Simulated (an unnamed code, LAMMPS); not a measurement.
**Relaxing aqueous NH4+ and triflate, 1.9 mol of salt per kg of water on h-BN, from a frame at 400 K (164 atoms)**

Wanted: the relaxed structure of aqueous NH4+ and triflate, 1.9 mol of salt per kg of water on h-BN, from a frame at 400 K (164 atoms) and its electronic structure.

Calculated with the unnamed code; Kohn-Sham DFT, revPBE+D4, PAW (set soft_2), plane waves.

## (1) The structure

The cell holds 164 atoms: 32 B, 33 N, 32 O, 1 S, 1 C, 3 F and 62 H. Cell: a = 10.000 Å, b = 8.660 Å, c = 18.565 Å, α = 90.0°, β = 90.0°, γ = 90.0°. It derives from BN (2 layer(s) of h-BN, 4 x 2 rectangular cells, a = 2.5 A). 29 H2O, 1 NH4+, 1 triflate placed at random, at 1.12 g/cm³, on a fixed slab of 2 layer(s) of h-BN, 4 x 2 rectangular cells, a = 2.5 Å, filling the gap to the slab's periodic image; overlaps pushed apart, then 10 ps at 420 K with MMFF94 bonds, angles, torsions, charges and radii (Halgren, J. Comput. Chem. 17, 490 (1996)) in harmonic and 12-6 forms; SPC/E water (Berendsen, Grigera and Straatsma, J. Phys. Chem. 91, 6269 (1987)); UFF radii (Rappe et al., J. Am. Chem. Soc. 114, 10024 (1992)) and scaled formal charges on the fixed solid. Snapshot after 20 ps at 400 K and fixed volume. Regions: solid, 64 atoms (32 B and 32 N); liquid, 100 atoms (32 O, 1 S, 1 C, 3 F, 1 N and 62 H).

Before any run, some limits are plain. The network of contacts between molecules at the start is that of the classical potential that made the cell. The Brillouin zone is sampled at Γ only, in a cell whose shortest periodic width is 9 Å.

## (2) Single point at the start

A single point comes first, to see the forces before anything moves.

input.yaml

```yaml
crystal:
  lattice:
    - [10.0, 0.0, 0.0]
    - [0.0, 8.66025, 0.0]
    - [0.0, 0.0, 18.56534]
  atoms:
    - { symbol: B, position: [0.0, 0.0, 0.0] }
    - { symbol: "N", position: [0.125, 0.08333, 0.0] }
    - { symbol: B, position: [0.125, 0.25, 0.0] }
    - { symbol: "N", position: [0.0, 0.33334, 0.0] }
    [... 154 atom lines left out ...]
    - { symbol: O, position: [0.48248, 0.32466, 0.83118] }
    - { symbol: H, position: [0.39465, 0.31696, 0.85668] }
    - { symbol: H, position: [0.52678, 0.22114, 0.83071] }
    - { symbol: O, position: [0.0693, 0.21182, 0.35461] }
    - { symbol: H, position: [0.97686, 0.1688, 0.35898] }
    - { symbol: H, position: [0.06927, 0.32242, 0.37008] }
kpoints:
  mp_grid: { grid: [1, 1, 1] }
hamiltonian:
  xc: revpbe
  dispersion: d4
scf:
  occupations: { method: fixed }
output:
  forces: true
  stress: true
  populations: intrinsic
  dos:
    method: { smearing: { sigma: 0.1 } }
    de: 0.1
    projected:
      site_lists:
        B: [B]
        C: [C]
        F: [F]
        H: [H]
        "N": ["N"]
        solid: [0, 1, 2, 3, 4, 5, 6, 7, 8, 9, 10, 11, 12, 13, 14, 15, 16, 17, 18, 19, 20, 21, 22, 23, 24, 25, 26, 27, 28, 29, 30, 31, 32, 33, 34, 35, 36, 37, 38, 39, 40, 41, 42, 43, 44, 45, 46, 47, 48, 49, 50, 51, 52, 53, 54, 55, 56, 57, 58, 59, 60, 61, 62, 63]
  eigenvalues: true
```

On the command line:

```console
$ dft run input.yaml --threads 4 --pin off --max-ram 8192MiB --backend cpu --events-out ev --progress --plain --runs-dir out
```

The job ended after 17 s (4 threads of Intel Xeon 6975P-C (Granite Rapids), shared host; peak memory 2.3 GiB; 63 s of CPU time).

The run gave:

* free energy: -40610.9315 eV
* free energy per atom: -247.6276 eV/atom
* SCF cycles: 10
* pressure: -0.2934 GPa
* r.m.s. force component: 0.5439 eV/Å
* longest force: 2.884 eV/Å
* Fermi energy: 1.016 eV
* gap (highest filled to lowest empty level): 3.615 eV

The r.m.s. force component of 0.54 eV/Å and the pressure of -0.29 GPa set the starting point.

Neighbours are counted within 1.27 Å (H-N), 1.21 Å (H-O), 1.82 Å (N-B), 1.88 Å (O-S), 1.62 Å (F-C), 2.21 Å (C-S).

Length of the force by element and coordination:

| element | coordination | atoms | mean length of the force (eV/Å) | spread | least | most |
| --- | --- | --- | --- | --- | --- | --- |
| B | all | 32 | 0.176 | 0.061 | 0.0619 | 0.320 |
| C | all | 1 | 2.88 | 0 | 2.88 | 2.88 |
| F | all | 3 | 1.67 | 0.214 | 1.47 | 1.97 |
| H | all | 62 | 1.19 | 0.359 | 0.387 | 1.75 |
| N | all | 33 | 0.206 | 0.281 | 0.0952 | 1.77 |
| N | 3 | 32 | 0.157 | 0.05 | 0.0952 | 0.367 |
| N | 4 | 1 | 1.77 | 0 | 1.77 | 1.77 |
| O | all | 32 | 0.849 | 0.289 | 0.426 | 1.63 |
| O | 1 | 3 | 1.23 | 0.281 | 1.02 | 1.63 |
| O | 2 | 29 | 0.809 | 0.260 | 0.426 | 1.55 |
| S | all | 1 | 1.38 | 0 | 1.38 | 1.38 |

## (3) Relaxation

The atoms are relaxed in the fixed cell, aiming at the force tolerance of the input.

input.yaml, the sections that differ from step 2:

```yaml
output:
  forces: true
relax:
  f_tol: 0.05
  max_steps: 200
# crystal, kpoints, hamiltonian, scf: as in step 2
```

It took 13 min on 4 threads; peak memory 2.1 GiB; 49 min of CPU time.

Step by step (22 of 90):

| step | energy less that of the first step (eV) | largest force component (eV/Å) |
| --- | --- | --- |
| 1 | 0.0000 | 2.8146 |
| 5 | -5.6383 | 0.7886 |
| 9 | -6.3570 | 0.6997 |
| 14 | -6.6789 | 0.5606 |
| 18 | -6.7503 | 0.1483 |
| 22 | -6.7720 | 0.2158 |
| 26 | -6.7856 | 0.1517 |
| 31 | -6.8372 | 0.3159 |
| 35 | -6.8831 | 0.6304 |
| 39 | -6.9477 | 0.6713 |
| 43 | -7.0071 | 0.3622 |
| 48 | -7.0260 | 0.2058 |
| 52 | -7.0439 | 0.1247 |
| 56 | -7.0657 | 0.1998 |
| 60 | -7.0829 | 0.7802 |
| 65 | -7.1579 | 0.2512 |
| 69 | -7.2203 | 0.5244 |
| 73 | -7.3038 | 0.3092 |
| 77 | -7.3389 | 0.1718 |
| 82 | -7.3561 | 0.0794 |
| 86 | -7.3613 | 0.1449 |
| 90 | -7.3646 | 0.0341 |

Relaxation steps 51, 57, 86 were tried and not accepted.

The atoms that moved most (Å):

| atom | dx | dy | dz | length |
| --- | --- | --- | --- | --- |
| H154 | 0.902 | -2.402 | 1.724 | 3.091 |
| H127 | 2.339 | 0.730 | 1.091 | 2.682 |
| O153 | 1.090 | -1.852 | 1.437 | 2.584 |
| O147 | 0.862 | -1.188 | 1.707 | 2.251 |
| H149 | 0.896 | -1.292 | 1.553 | 2.210 |
| O108 | 0.827 | -1.914 | 0.451 | 2.133 |
| H110 | 0.744 | -1.850 | 0.685 | 2.109 |
| O102 | -0.834 | -1.733 | -0.806 | 2.086 |

The relaxation changed the energy by -44.9 meV/atom, and atoms moved by 1.0 Å r.m.s., 3.1 Å at most.

## (4) Distances and neighbours after relaxation

Bonds before and after, by the cutoffs listed below:

| pair | bonds before | bonds after | mean before (Å) | mean after (Å) | spread before (Å) | spread after (Å) |
| --- | --- | --- | --- | --- | --- | --- |
| H-N | 4 | 4 | 1.026 | 1.042 | 0.017 | 0.007 |
| H-O | 58 | 58 | 1.000 | 0.984 | 0.000 | 0.008 |
| N-B | 96 | 96 | 1.443 | 1.444 | 0.000 | 0.004 |
| O-S | 3 | 3 | 1.459 | 1.473 | 0.005 | 0.007 |
| F-C | 3 | 3 | 1.378 | 1.347 | 0.016 | 0.001 |
| C-S | 1 | 1 | 1.943 | 1.878 | 0.000 | 0.000 |

Density 1.53 g/cm³, 9.804 Å³ an atom.

g(r), total and by pair (bins of 0.2 Å):

| r (Å) | total | H-H | H-N | H-B | H-O | H-F | H-C |
| --- | --- | --- | --- | --- | --- | --- | --- |
| 0.90 | 2.80 | 0.00 | 0.00 | 0.00 | 19.00 | 0.00 | 0.00 |
| 1.10 | 0.27 | 0.00 | 1.17 | 0.00 | 0.61 | 0.00 | 0.00 |
| 1.30 | 0.08 | 0.00 | 0.00 | 0.00 | 0.00 | 0.00 | 0.00 |
| 1.50 | 2.86 | 3.83 | 0.00 | 0.00 | 0.00 | 0.00 | 0.00 |
| 1.70 | 0.41 | 0.81 | 0.00 | 0.00 | 1.99 | 0.00 | 0.00 |
| 1.90 | 0.39 | 0.00 | 0.00 | 0.00 | 2.57 | 0.00 | 0.00 |
| 2.10 | 0.35 | 1.49 | 0.14 | 0.00 | 0.61 | 0.00 | 0.00 |
| 2.30 | 0.44 | 2.83 | 0.06 | 0.00 | 0.18 | 0.00 | 0.00 |
| 2.50 | 1.77 | 1.73 | 0.00 | 0.25 | 0.00 | 0.00 | 0.00 |
| 2.70 | 0.38 | 0.73 | 0.08 | 0.13 | 0.17 | 0.48 | 0.00 |
| 2.90 | 1.12 | 0.79 | 0.04 | 0.11 | 1.09 | 2.46 | 0.00 |
| 3.10 | 0.76 | 1.04 | 0.45 | 0.27 | 2.31 | 1.48 | 0.00 |
| 3.30 | 1.31 | 0.88 | 0.26 | 0.18 | 2.33 | 1.29 | 1.90 |
| 3.50 | 0.84 | 1.56 | 0.66 | 0.46 | 2.06 | 1.40 | 0.88 |
| 3.70 | 0.74 | 1.77 | 0.55 | 0.37 | 1.14 | 1.48 | 1.51 |
| 3.90 | 1.68 | 1.44 | 0.54 | 0.55 | 1.30 | 1.35 | 3.35 |
| 4.10 | 1.02 | 1.48 | 0.54 | 0.59 | 1.09 | 2.27 | 2.48 |
| 4.30 | 1.33 | 1.29 | 0.48 | 0.63 | 1.29 | 1.13 | 1.68 |
| 4.50 | 0.64 | 1.14 | 0.38 | 0.52 | 0.97 | 1.02 | 2.05 |
| 4.70 | 0.76 | 1.10 | 0.70 | 0.48 | 1.00 | 1.25 | 1.40 |
| 4.90 | 1.35 | 1.23 | 0.51 | 0.59 | 1.09 | 2.58 | 2.58 |
| 5.10 | 1.00 | 1.16 | 0.72 | 0.56 | 1.29 | 1.72 | 2.00 |
| 5.30 | 1.19 | 1.06 | 0.81 | 0.67 | 1.25 | 1.59 | 0.71 |
| 5.50 | 0.67 | 1.00 | 0.71 | 0.54 | 1.20 | 1.25 | 0.34 |
| 5.70 | 0.91 | 1.10 | 0.63 | 0.71 | 1.17 | 1.90 | 2.21 |
| 5.90 | 0.99 | 0.98 | 0.71 | 0.73 | 1.11 | 1.17 | 1.48 |
| 6.10 | 0.92 | 1.14 | 0.56 | 0.67 | 1.04 | 1.57 | 2.21 |
| 6.30 | 1.02 | 1.12 | 0.82 | 0.68 | 1.09 | 1.90 | 1.55 |

Bonds by pair of elements; cutoffs follow the first minimum of g(r), held within bounds set by covalent radii, and pairs that aren't listed don't count as bonded:

| pair A-B | cutoff (Å) | bonds | mean length (Å) | spread (Å) | shortest (Å) | B about A | A about B |
| --- | --- | --- | --- | --- | --- | --- | --- |
| H-N | 1.27 | 4 | 1.04 | 0.007 | 1.03 | 0.065 | 0.121 |
| H-O | 1.21 | 58 | 0.984 | 0.008 | 0.969 | 0.935 | 1.81 |
| N-B | 1.88 | 96 | 1.44 | 0.004 | 1.44 | 2.91 | 3 |
| O-S | 1.88 | 3 | 1.47 | 0.007 | 1.46 | 0.094 | 3 |
| F-C | 1.62 | 3 | 1.35 | 0.001 | 1.34 | 1 | 3 |
| C-S | 2.21 | 1 | 1.88 | 0 | 1.88 | 1 | 1 |

How many atoms have how many bonded neighbours:

| element | mean | 1 | 2 | 3 | 4 |
| --- | --- | --- | --- | --- | --- |
| B | 3 | 0 | 0 | 32 | 0 |
| C | 4 | 0 | 0 | 0 | 1 |
| F | 1 | 3 | 0 | 0 | 0 |
| H | 1 | 62 | 0 | 0 | 0 |
| N | 3.03 | 0 | 0 | 32 | 1 |
| O | 1.91 | 3 | 29 | 0 | 0 |
| S | 4 | 0 | 0 | 0 | 1 |

Bond angles, per cent of each kind in bins of 5°:

| angle (°) | B-N-B | N-B-N | H-O-H |
| --- | --- | --- | --- |
| 100–105 | 0.0 | 0.0 | 58.6 |
| 105–110 | 0.0 | 0.0 | 41.4 |
| 110–115 | 0.0 | 0.0 | 0.0 |
| 115–120 | 54.2 | 54.2 | 0.0 |
| 120–125 | 45.8 | 45.8 | 0.0 |

Bond angles (no mean is given where the spread exceeds 20°):

| angle | count | mean (°) | spread (°) |
| --- | --- | --- | --- |
| B-N-B | 96 | 120 | 0.2 |
| N-B-N | 96 | 120 | 0.2 |
| H-O-H | 29 | 105 | 2 |
| H-N-H | 6 | 110 | 1.9 |
| O-S-O | 3 | 114 | 1.2 |

Hydrogen bonds between water molecules (O–O under 3.5 Å, H–O···O angle under 30°):

| hydrogen bonds to other water | molecules |
| --- | --- |
| 0 | 0 |
| 1 | 2 |
| 2 | 4 |
| 3 | 10 |
| 4 | 13 |

Bond length by coordination (bonds to H left out):

| element | coordination | atoms | mean bond length (Å) |
| --- | --- | --- | --- |
| N | 3 | 32 | 1.44 |
| O | 1 | 3 | 1.47 |

Rings of the network by King's shortest-path rule, up to 12 atoms, one path for each pair of neighbours; H, halogens, alkali and alkaline-earth atoms are left out, and the last column divides by all other atoms, bonded or not:

| ring size (atoms) | rings | per network atom |
| --- | --- | --- |
| 6 | 32 | 0.323 |

By these cutoffs all B atoms have 3, all C atoms have 4, all F atoms have 1 and all H atoms have 1 bonded neighbour. The B-N-B angle averages 120° with a spread of 0.2°. The 29 water molecules hold 3.17 hydrogen bonds each to other water on average, with a mean O–O distance of 2.83 Å. All rings counted have 6 atoms.

## (5) Single point at the relaxed geometry

The electronic structure is read at the final geometry, in a run of its own.

input.yaml

```yaml
crystal:
  lattice:
    - [10.0, 0.0, 0.0]
    - [0.0, 8.66025, 0.0]
    - [0.0, 0.0, 18.56534]
  atoms:
    - { symbol: B, position: [0.98253, 0.02106, 0.01473] }
    - { symbol: "N", position: [0.10703, 0.1042, 0.01472] }
    - { symbol: B, position: [0.10722, 0.27134, 0.01446] }
    - { symbol: "N", position: [0.98197, 0.35421, 0.01394] }
    [... 154 atom lines left out ...]
    - { symbol: O, position: [0.51934, 0.17831, 0.84556] }
    - { symbol: H, position: [0.43793, 0.11706, 0.85494] }
    - { symbol: H, position: [0.59207, 0.10485, 0.84932] }
    - { symbol: O, position: [0.10151, 0.18265, 0.34013] }
    - { symbol: H, position: [0.01223, 0.21001, 0.36041] }
    - { symbol: H, position: [0.10418, 0.2353, 0.29372] }
kpoints:
  mp_grid: { grid: [1, 1, 1] }
hamiltonian:
  xc: revpbe
  dispersion: d4
scf:
  occupations: { method: fixed }
output:
  forces: true
  stress: true
  populations: true
  dos:
    method: { smearing: { sigma: 0.1 } }
    de: 0.1
    projected:
      site_lists:
        B: [B]
        C: [C]
        F: [F]
        H: [H]
        "N": ["N"]
        solid: [0, 1, 2, 3, 4, 5, 6, 7, 8, 9, 10, 11, 12, 13, 14, 15, 16, 17, 18, 19, 20, 21, 22, 23, 24, 25, 26, 27, 28, 29, 30, 31, 32, 33, 34, 35, 36, 37, 38, 39, 40, 41, 42, 43, 44, 45, 46, 47, 48, 49, 50, 51, 52, 53, 54, 55, 56, 57, 58, 59, 60, 61, 62, 63]
  eigenvalues: true
  write_density: true
  write_potential: true
  volumetric_format: npy
```

Elapsed: 20 s, on 4 threads; peak memory 2.4 GiB.

The program notes that the exchange-correlation potential is rough where the density is thin.

Read from the output:

```yaml
free_energy: -40618.2961 eV
free_energy_per_atom: -247.6725 eV/atom
scf_cycles: 10
pressure: 0.9674 GPa
r_m_s_force_component: 0.00504 eV/Å
longest_force: 0.0442 eV/Å
fermi_energy: 0.8402 eV
spacing_of_highest_filled_and_lowest_empty_level: 4.468 eV
spilling_of_the_projection: 0.009983
```

Löwdin charges by element and coordination (they lack the spilled electrons, 0.033 e an atom on average):

| element | coordination | atoms | mean charge (e) | spread | least | most |
| --- | --- | --- | --- | --- | --- | --- |
| B | all | 32 | 0.408 | 0.0106 | 0.378 | 0.427 |
| C | all | 1 | 0.679 | 0 | 0.679 | 0.679 |
| F | all | 3 | -0.208 | 0.0026 | -0.212 | -0.205 |
| H | all | 62 | 0.388 | 0.0139 | 0.338 | 0.407 |
| N | all | 33 | -0.355 | 0.032 | -0.532 | -0.340 |
| N | 3 | 32 | -0.349 | 0.006 | -0.365 | -0.340 |
| N | 4 | 1 | -0.532 | 0 | -0.532 | -0.532 |
| O | all | 32 | -0.697 | 0.0218 | -0.753 | -0.665 |
| O | 1 | 3 | -0.745 | 0.0056 | -0.753 | -0.739 |
| O | 2 | 29 | -0.692 | 0.0158 | -0.723 | -0.665 |
| S | all | 1 | 2.27 | 0 | 2.27 | 2.27 |

By region:

| region | atoms | mean length of the force (eV/Å) |
| --- | --- | --- |
| solid | 64 | 0.004 |
| liquid | 100 | 0.008 |

Density of states as counts of states in windows of 1 eV (from the Fermi level), total and the larger projections:

| from (eV) | to (eV) | total | solid | N p | B p | H s | B s | N s |
| --- | --- | --- | --- | --- | --- | --- | --- | --- |
| -18 | -17 | 7.9 | 5.9 | 0.1 | 0.5 | 0.7 | 2.2 | 4.3 |
| -17 | -16 | 15.2 | 15.1 | 0.7 | 3.6 | 0.0 | 3.2 | 7.6 |
| -16 | -15 | 14.9 | 14.7 | 0.7 | 4.5 | 0.0 | 2.0 | 7.5 |
| -15 | -14 | 25.4 | 25.2 | 0.3 | 9.5 | 0.0 | 1.0 | 14.4 |
| -14 | -13 | 2.4 | 2.4 | 0.0 | 1.0 | 0.0 | 0.0 | 1.4 |
| -13 | -12 | 2.0 | 0.0 | 0.0 | 0.0 | 0.0 | 0.0 | 0.0 |
| -12 | -11 | 0.0 | 0.0 | 0.0 | 0.0 | 0.0 | 0.0 | 0.0 |
| -11 | -10 | 2.0 | 0.0 | 0.0 | 0.0 | 0.0 | 0.0 | 0.0 |
| -10 | -9 | 7.4 | 3.4 | 2.4 | 0.3 | 0.0 | 0.8 | 0.0 |
| -9 | -8 | 17.4 | 15.0 | 10.0 | 2.3 | 0.2 | 2.6 | 0.1 |
| -8 | -7 | 44.2 | 9.5 | 6.9 | 2.2 | 9.7 | 1.0 | 0.4 |
| -7 | -6 | 58.5 | 25.3 | 19.2 | 4.3 | 8.5 | 3.4 | 1.1 |
| -6 | -5 | 19.8 | 12.9 | 8.3 | 2.8 | 0.1 | 1.5 | 0.3 |
| -5 | -4 | 63.2 | 37.0 | 24.0 | 11.0 | 2.0 | 1.5 | 0.6 |
| -4 | -3 | 60.4 | 28.0 | 18.7 | 8.8 | 1.6 | 0.5 | 0.2 |
| -3 | -2 | 34.4 | 17.1 | 12.0 | 5.0 | 0.3 | 0.3 | 0.0 |
| -2 | -1 | 75.7 | 24.1 | 18.8 | 5.4 | 0.2 | 0.0 | 0.0 |
| -1 | 0 | 22.9 | 16.2 | 14.5 | 1.8 | 0.0 | 0.0 | 0.0 |
| 0 | 1 | 2.2 | 2.2 | 2.1 | 0.1 | 0.0 | 0.0 | 0.0 |
| 1 | 4 | 0.0 | 0.0 | 0.0 | 0.0 | 0.0 | 0.0 | 0.0 |
| 4 | 5 | 13.4 | 10.1 | 1.0 | 8.9 | 1.7 | 0.1 | 0.1 |

With fixed occupations the program's Fermi level is the highest filled level; weight inside the gap is the broadening of levels at its edges.

Between -26 and -18 eV lie 68 more states.

Not all projections were asked for or kept, so they needn't add up to the total.

The levels nearest the highest filled one (over half full), pooled over k-points and spins:

| level less the highest filled one (eV) | occupation |
| --- | --- |
| -0.532 | 2 |
| -0.457 | 2 |
| -0.396 | 2 |
| -0.378 | 2 |
| -0.0228 | 2 |
| 0 | 2 |
| 4.47 | 0 |
| 4.49 | 0 |
| 4.50 | 0 |
| 4.62 | 0 |
| 4.67 | 0 |
| 4.76 | 0 |

Planar average of the electrostatic potential energy along the normal, with the Fermi level as zero, after a running mean with a triangular window 4 Å wide at its base:

| height (Å) | potential energy (eV) |
| --- | --- |
| 0.0 | -5.75 |
| 0.6 | -5.92 |
| 1.0 | -4.16 |
| 1.6 | -2.81 |
| 2.1 | -2.96 |
| 2.7 | -4.76 |
| 3.1 | -6.42 |
| 3.7 | -5.55 |
| 4.2 | -3.07 |
| 4.8 | 0.32 |
| 5.2 | 2.20 |
| 5.8 | 2.70 |
| 6.4 | 2.01 |
| 6.8 | 1.76 |
| 7.4 | 1.89 |
| 7.9 | 2.14 |
| 8.5 | 2.20 |
| 8.9 | 1.98 |
| 9.5 | 1.58 |
| 10.0 | 1.42 |
| 10.5 | 1.58 |
| 11.0 | 1.90 |
| 11.6 | 2.33 |
| 12.0 | 2.55 |
| 12.6 | 2.64 |
| 13.2 | 2.49 |
| 13.7 | 2.26 |
| 14.3 | 1.87 |
| 14.7 | 1.68 |
| 15.3 | 1.78 |
| 15.7 | 2.18 |
| 16.3 | 2.97 |
| 16.8 | 2.90 |
| 17.4 | 0.78 |
| 17.8 | -1.69 |
| 18.4 | -5.10 |

Mean Löwdin charges: B +0.41, C +0.68, F -0.21, H +0.39, N -0.35, O -0.70 e (they miss 1.00 % of the electrons, so they add up to more than the cell's charge).

## (6) Outcome

```yaml
energy_change_in_the_relaxation: -44.91 meV/atom
r_m_s_displacement: 1.01 Å
largest_displacement: 3.091 Å
free_energy_per_atom: -247.6725 eV/atom
pressure: 0.9674 GPa
r_m_s_force_component: 0.00504 eV/Å
spacing_of_highest_filled_and_lowest_empty_level: 4.468 eV
wall_time_of_the_3_dft_runs: 14 min
```

**Reading.** Relaxation lowers the energy by 44.9 meV/atom and moves atoms by 1.0 Å r.m.s.; the r.m.s. force component goes from 0.54 to 0.0050 eV/Å, the pressure goes from -0.29 to 0.97 GPa, and the gap from 3.62 to 4.47 eV. By the final cutoffs no bond was broken or made. From the first step to the last the energy fell by 7.365 eV, and the largest move was 3.09 Å (H154). The H-N bonds go from 1.026 Å (spread 0.017) to 1.042 Å (spread 0.007). With the cutoffs above, all B atoms have 3, all C atoms have 4, all F atoms have 1 and all H atoms have 1 bonded neighbour. The 29 water molecules hold 3.17 hydrogen bonds each to other water on average, with a mean O–O distance of 2.83 Å. The highest filled and lowest empty levels differ by 4.47 eV at Γ alone; the mesh holds the band edges only if they fold onto it, so the gap at this level can be narrower or closed, while semilocal functionals tend to narrow gaps against experiment.

What to keep in mind: The network of contacts between molecules at the start is that of the classical potential that made the cell; in DFT atoms moved by 1.0 Å r.m.s.

[Logs are printed without paths, hosts, clocks, repeated set-up lines and the standing remarks that a program may print on its own settings, such as how far it seeks lower states.]

[Hosts, paths, dates, database ids (printed as entryN), source tags and the programs' standing remarks are cut or masked in the printed files.]

[The MMFF94 radii named for the starting cell were scaled by 0.96; in molecules described by MMFF94, hydrogen bound to N, O or S took a small fixed 12-6 site in their place.]
